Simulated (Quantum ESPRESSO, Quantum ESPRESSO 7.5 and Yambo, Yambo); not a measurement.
## SnS2 (P-3m1): G0W0 with Yambo, start to end

Aim: the G0W0 gap of SnS2 (P-3m1) on PBE with spin-orbit coupling, step by step.

Program: Quantum ESPRESSO 7.5 and Yambo 5.3.0. Level of theory: PBE and many-body steps on it, plane waves. Results are calculated unless marked as measured.

This is a report of a sequence of runs, with most program output left out.

**1. The starting structure**

It takes space group P-3m1 (No. 164, trigonal). The conventional cell has a = 3.646 Å, b = 3.646 Å, c = 5.893 Å, α = 90.00°, β = 90.00°, γ = 120.00°. Nearest to Sn lie 6 S at 2.52 Å. Nearest to S lie 3 Sn at 2.52 Å. Farther neighbours and most contacts between anions are not listed.

The lattice is a measured one from papers, the positions are the Materials Project's; both are kept fixed.

**2. Ground state**

This step: Quantum ESPRESSO 7.5; DFT, PBE with spin-orbit coupling, plane waves, norm-conserving pseudopotentials.

The ground-state density comes first.

The input, pw.in:

```
&control
  calculation = 'scf'
  prefix = 'x'
  outdir = 'o'
  pseudo_dir = 'pseudo'
/
&system
  ibrav = 0
  nat = 3
  ntyp = 2
  ecutwfc = 84.0
  nbnd = 44
  force_symmorphic = .true.
  noncolin = .true.
  lspinorb = .true.
/
&electrons
  conv_thr = 1e-10
  electron_maxstep = 80
  mixing_beta = 0.5
/
ATOMIC_SPECIES
  Sn 118.71 Sn.upf
  S 32.06 S.upf
CELL_PARAMETERS angstrom
  3.6455998776 0.0000000284 0.0000000000
  -1.8227999634 3.1571820918 0.0000000000
  0.0000000000 0.0000000000 5.8934000000
ATOMIC_POSITIONS crystal
  Sn 0.0000000000 0.0000000000 0.0000000000
  S 0.3333333333 0.6666666667 0.2346534700
  S 0.6666666667 0.3333333333 0.7653465300
K_POINTS automatic
  6 6 4 0 0 0
```

Started as:

```sh
OMP_NUM_THREADS=1 mpirun -n 16 pw.x -nk 8 -in pw.in > pw.out
```

Elapsed: 23 s, on 16 MPI ranks of Arm Neoverse V2, shared host; peak memory 1.7 GiB; 5.7 min of CPU time.

Numbers from this step:

| Property | Result |
| --- | --- |
| total energy | -6629.9838 eV |
| gap | 1.549 eV |
| k of the valence top | 0, 0, 0 |
| k of the conduction bottom | 0, -0.5, 0.25 |
| least direct gap | 2.056 eV |

The gap is indirect, with the least direct gap 0.51 eV higher.

**3. Bands along the symmetry lines**

The cheap functional maps the bands first; the places of the edges decide which points the dearer methods must see.

The input, pw.in:

```
&control
  calculation = 'bands'
  prefix = 'x'
  outdir = 'o'
  pseudo_dir = 'pseudo'
/
&system
  ibrav = 0
  nat = 3
  ntyp = 2
  ecutwfc = 84.0
  nbnd = 46
  force_symmorphic = .true.
  noncolin = .true.
  lspinorb = .true.
/
&electrons
  conv_thr = 1e-9
  electron_maxstep = 80
  diago_full_acc = .true.
  diago_thr_init = 5e-6
/
ATOMIC_SPECIES
  Sn 118.71 Sn.upf
  S 32.06 S.upf
CELL_PARAMETERS angstrom
  3.6455998776 0.0000000284 0.0000000000
  -1.8227999634 3.1571820918 0.0000000000
  0.0000000000 0.0000000000 5.8934000000
ATOMIC_POSITIONS crystal
  Sn 0.0000000000 0.0000000000 0.0000000000
  S 0.3333333333 0.6666666667 0.2346534700
  S 0.6666666667 0.3333333333 0.7653465300
K_POINTS crystal
  75
  0.00000000 0.00000000 0.00000000 1
  0.06250000 -0.00000000 0.00000000 1
  0.12500000 -0.00000001 0.00000000 1
  0.18750000 -0.00000001 0.00000000 1
  0.25000001 -0.00000001 0.00000000 1
  0.31250001 -0.00000001 0.00000000 1
  0.37500001 -0.00000002 0.00000000 1
  0.43750001 -0.00000002 0.00000000 1
  0.50000001 -0.00000002 0.00000000 1
  0.47916668 0.04166665 0.00000000 1
  0.45833334 0.08333331 0.00000000 1
  0.43750001 0.12499998 0.00000000 1
  0.41666667 0.16666665 0.00000000 1
  0.39583334 0.20833331 0.00000000 1
  0.37500001 0.24999998 0.00000000 1
  0.35416667 0.29166664 0.00000000 1
  0.33333334 0.33333331 0.00000000 1
  0.29166667 0.29166665 0.00000000 1
  0.25000000 0.24999998 0.00000000 1
  0.20833334 0.20833332 0.00000000 1
  0.16666667 0.16666665 0.00000000 1
  0.12500000 0.12499999 0.00000000 1
  0.08333334 0.08333333 0.00000000 1
  0.04166667 0.04166666 0.00000000 1
  0.00000000 0.00000000 0.00000000 1
  0.00000000 0.00000000 0.06250000 1
  0.00000000 0.00000000 0.12500000 1
  0.00000000 0.00000000 0.18750000 1
  0.00000000 0.00000000 0.25000000 1
  0.00000000 0.00000000 0.31250000 1
  0.00000000 0.00000000 0.37500000 1
  0.00000000 0.00000000 0.43750000 1
  0.00000000 0.00000000 0.50000000 1
  0.06250000 -0.00000000 0.50000000 1
  0.12500000 -0.00000001 0.50000000 1
  0.18750000 -0.00000001 0.50000000 1
  0.25000001 -0.00000001 0.50000000 1
  0.31250001 -0.00000001 0.50000000 1
  0.37500001 -0.00000002 0.50000000 1
  0.43750001 -0.00000002 0.50000000 1
  0.50000001 -0.00000002 0.50000000 1
  0.47916668 0.04166665 0.50000000 1
  0.45833334 0.08333331 0.50000000 1
  0.43750001 0.12499998 0.50000000 1
  0.41666667 0.16666665 0.50000000 1
  0.39583334 0.20833331 0.50000000 1
  0.37500001 0.24999998 0.50000000 1
  0.35416667 0.29166664 0.50000000 1
  0.33333334 0.33333331 0.50000000 1
  0.29166667 0.29166665 0.50000000 1
  0.25000000 0.24999998 0.50000000 1
  0.20833334 0.20833332 0.50000000 1
  0.16666667 0.16666665 0.50000000 1
  0.12500000 0.12499999 0.50000000 1
  0.08333334 0.08333333 0.50000000 1
  0.04166667 0.04166666 0.50000000 1
  0.00000000 0.00000000 0.50000000 1
  0.50000001 -0.00000002 0.50000000 1
  0.50000001 -0.00000002 0.43750000 1
  0.50000001 -0.00000002 0.37500000 1
  0.50000001 -0.00000002 0.31250000 1
  0.50000001 -0.00000002 0.25000000 1
  0.50000001 -0.00000002 0.18750000 1
  0.50000001 -0.00000002 0.12500000 1
  0.50000001 -0.00000002 0.06250000 1
  0.50000001 -0.00000002 0.00000000 1
  0.33333334 0.33333331 0.50000000 1
  0.33333334 0.33333331 0.43750000 1
  0.33333334 0.33333331 0.37500000 1
  0.33333334 0.33333331 0.31250000 1
  0.33333334 0.33333331 0.25000000 1
  0.33333334 0.33333331 0.18750000 1
  0.33333334 0.33333331 0.12500000 1
  0.33333334 0.33333331 0.06250000 1
  0.33333334 0.33333331 0.00000000 1
```

Started as:

```sh
OMP_NUM_THREADS=1 mpirun -n 16 pw.x -nk 16 -in pw.in > pw.out
```

Run time: 23 s. Hardware: 16 MPI ranks; peak memory 1.9 GiB.

This step gave:

- gap: 1.549 eV
- k of the valence top: 0, 0, 0
- k of the conduction bottom: 0.5, 0, 0.25
- least direct gap: 2.056 eV

The gap is 1.549 eV, as in the run before at this level.

The electronic bands at the labelled points (eV, zero at the top of the highest filled band):

```
    point  band 31  band 32  band 33  band 34  band 35  band 36  band 37  band 38
        Γ    -0.57    -0.57     0.00     0.00     2.06     2.06     3.39     3.39
  halfway    -0.32    -0.32    -0.18    -0.18     2.61     2.61     4.71     4.71
        M    -0.86    -0.86    -0.43    -0.43     1.64     1.64     4.51     4.51
  halfway    -1.20    -1.20    -0.90    -0.90     2.34     2.34     5.85     5.85
        K    -1.24    -1.24    -1.23    -1.23     2.50     2.50     7.28     7.28
  halfway    -1.27    -1.27    -0.15    -0.15     2.93     2.93     5.47     5.47
        Γ    -0.57    -0.57     0.00     0.00     2.06     2.06     3.39     3.39
  halfway    -0.56    -0.56    -0.52    -0.52     2.60     2.60     3.44     3.44
        A    -0.52    -0.52    -0.48    -0.48     2.96     2.96     3.48     3.48
  halfway    -1.20    -1.20    -0.49    -0.49     2.46     2.46     5.02     5.02
        L    -0.73    -0.73    -0.68    -0.68     1.65     1.65     4.74     4.74
  halfway    -0.63    -0.63    -0.40    -0.40     2.57     2.57     5.60     5.60
        H    -0.40    -0.40    -0.39    -0.39     3.35     3.35     5.75     5.75
  halfway    -0.87    -0.87    -0.81    -0.81     2.90     2.90     5.28     5.28
        A    -0.52    -0.52    -0.48    -0.48     2.96     2.96     3.48     3.48
jump to L    -0.73    -0.73    -0.68    -0.68     1.65     1.65     4.74     4.74
  halfway    -0.68    -0.68    -0.56    -0.56     1.55     1.55     4.57     4.57
        M    -0.86    -0.86    -0.43    -0.43     1.64     1.64     4.51     4.51
jump to H    -0.40    -0.40    -0.39    -0.39     3.35     3.35     5.75     5.75
  halfway    -0.82    -0.82    -0.81    -0.81     2.90     2.90     6.43     6.43
        K    -1.24    -1.24    -1.23    -1.23     2.50     2.50     7.28     7.28
```

**4. Empty states on the mesh, 6×6×4 mesh, 176 bands**

The sums over transitions need many empty states on a uniform mesh; this step solves for them.

The input, pw.in:

```
&control
  calculation = 'nscf'
  prefix = 'x'
  outdir = 'o'
  pseudo_dir = 'pseudo'
/
&system
  ibrav = 0
  nat = 3
  ntyp = 2
  ecutwfc = 84.0
  nbnd = 176
  force_symmorphic = .true.
  noncolin = .true.
  lspinorb = .true.
/
&electrons
  conv_thr = 1e-9
  electron_maxstep = 80
  diago_full_acc = .true.
  diago_thr_init = 5e-6
/
ATOMIC_SPECIES
  Sn 118.71 Sn.upf
  S 32.06 S.upf
CELL_PARAMETERS angstrom
  3.6455998776 0.0000000284 0.0000000000
  -1.8227999634 3.1571820918 0.0000000000
  0.0000000000 0.0000000000 5.8934000000
ATOMIC_POSITIONS crystal
  Sn 0.0000000000 0.0000000000 0.0000000000
  S 0.3333333333 0.6666666667 0.2346534700
  S 0.6666666667 0.3333333333 0.7653465300
K_POINTS automatic
  6 6 4 0 0 0
```

Started as:

```sh
OMP_NUM_THREADS=1 mpirun -n 16 pw.x -nk 4 -in pw.in > pw.out
```

The job ended after 56 s (16 MPI ranks; peak memory 1.6 GiB).

This step gave:

```
gap                                                           : 1.549 eV
k of the valence top                                          : 0, 0, 0
k of the conduction bottom                                    : 0, -0.5, 0.25
least direct gap                                              : 2.056 eV
k points computed                                             : 24
lowest point of the top converged band, above the valence top : 51.5774 eV
```

On this mesh the gap is 1.549 eV.

**5. Conversion and set-up**

This step: Yambo 5.3.0; conversion and set-up on PBE with spin-orbit coupling, plane waves, norm-conserving pseudopotentials.

The states are converted to the many-body program's format and the q mesh is built.

Started as:

```sh
(cd o/x.save; p2y > p2y.log; mv SAVE ../..); yambo > setup.log
```

**6. Screening and self-energy, 6×6×4 mesh, 176 bands, screening to 115.6 eV**

G0W0 replaces the xc potential by the self-energy, built once from these orbitals. Only a window of levels is corrected, while the sums run over the empty bands that the input names.

This step: G0W0 on PBE with spin-orbit coupling, plane waves, norm-conserving pseudopotentials.

The input, gw1.in:

```
HF_and_locXC
gw0
dyson
ppa
em1d
rim_cut
RandQpts= 1000000
RandGvec= 1 RL
EXXRLvcs= 84 Ry
VXCRLvcs= 336 Ry
Chimod= "HARTREE"
% BndsRnXp
 1 | 176 |
%
NGsBlkXp= 8.5 Ry
% LongDrXp
 1 | 1 | 1 |
%
% GbndRnge
 1 | 176 |
%
DysSolver= "n"
ExtendOut
PPAPntXp= 27.21138 eV
% QPkrange
 1 | 1 | 31 | 38 |
 11 | 11 | 31 | 38 |
%
```

Started as:

```sh
OMP_NUM_THREADS=2 mpirun -n 8 yambo -F gw1.in -J gw1 -C gw1 > gw1.log
```

This step gave:

```yaml
g0w0_gap_on_the_points_computed: 2.671 eV
starting_gap_on_the_mesh: 1.549 eV
k_of_the_valence_top: 0, 0, 0
k_of_the_conduction_bottom: 0, -0.5, 0.25
least_direct_g0w0_gap_on_the_computed_points: 3.163 eV
z_at_the_valence_top: 0.7758
z_at_the_conduction_bottom: 0.8064
```

The gap on the mesh goes from 1.55 eV to 2.67 eV, a correction of +1.12 eV.

Limits: finite bands, cutoff and mesh. v1 is the top filled band, c1 the lowest empty one. The levels before and after the correction (eV, zero at the valence-band top of each column):

```csv
,conduction bottom,valence top
Kohn-Sham,1.55,0.00
G0W0,2.67,0.00
```

|  | level | energy (eV) |
| --- | --- | --- |
| Kohn-Sham | Γ v3 | -0.571 |
| Kohn-Sham | Γ v2-v1 | 0.000 |
| Kohn-Sham | Γ c1-c2 | 2.056 |
| Kohn-Sham | Γ c3 | 3.394 |
| Kohn-Sham | (0 -0.5 0.25) v3 | -0.678 |
| Kohn-Sham | (0 -0.5 0.25) v2-v1 | -0.555 |
| Kohn-Sham | (0 -0.5 0.25) c1-c2 | 1.549 |
| Kohn-Sham | (0 -0.5 0.25) c3 | 4.572 |
| G0W0 | Γ v3 | -0.457 |
| G0W0 | Γ v2-v1 | 0.000 |
| G0W0 | Γ c1-c2 | 3.203 |
| G0W0 | Γ c3 | 4.459 |
| G0W0 | (0 -0.5 0.25) v3 | -0.730 |
| G0W0 | (0 -0.5 0.25) v2-v1 | -0.492 |
| G0W0 | (0 -0.5 0.25) c1-c2 | 2.671 |
| G0W0 | (0 -0.5 0.25) c3 | 5.605 |

**7. Where the time went**

Times are wall times on the hardware named with each run, good to a factor of about two.

```csv
step,time,memory (GiB)
ground state,23 s,1.7
bands along the symmetry lines,23 s,1.9
empty states on the mesh,56 s,1.6
```

**8. What came out**

| Property | Result |
| --- | --- |
| PBE gap | 1.55 eV, indirect |
| G0W0 gap on the mesh | 2.67 eV |
| GW settings | 6×6×4 mesh, 176 bands, screening to 115.6 eV, Godby-Needs plasmon pole |
| known limits | not at the basis limit |

G0W0 moves the gap on the mesh from 1.55 eV to 2.67 eV (+1.12 eV), with Z of 0.78 and 0.81 at the edges. Only 2 of the mesh's irreducible points were corrected, so a valley elsewhere could overtake. The dearest step here is «screening and self-energy». Bands and cutoff are finite, so the gap is not at the basis limit. The miss can reach some tenths of an eV and take either sign; the mesh is an error of its own. In the G0W0 run levels were corrected at 2 k points alone, so a gap called «on the mesh» is the least over those, and an edge elsewhere would be missed.

[Paths, hosts, dates, memory and timing lines, banners, echoed tables and standing remarks are left out of the program output.]

[Logs are printed without paths, hosts, clocks, repeated set-up lines and the standing remarks that a program may print on its own settings, such as how far it seeks lower states.]

[Runs of the session that timed out or met a known fault of the program may be left out.]

[Hosts, paths, dates, database ids (printed as entryN), source tags and the programs' standing remarks are cut or masked in the printed files.]
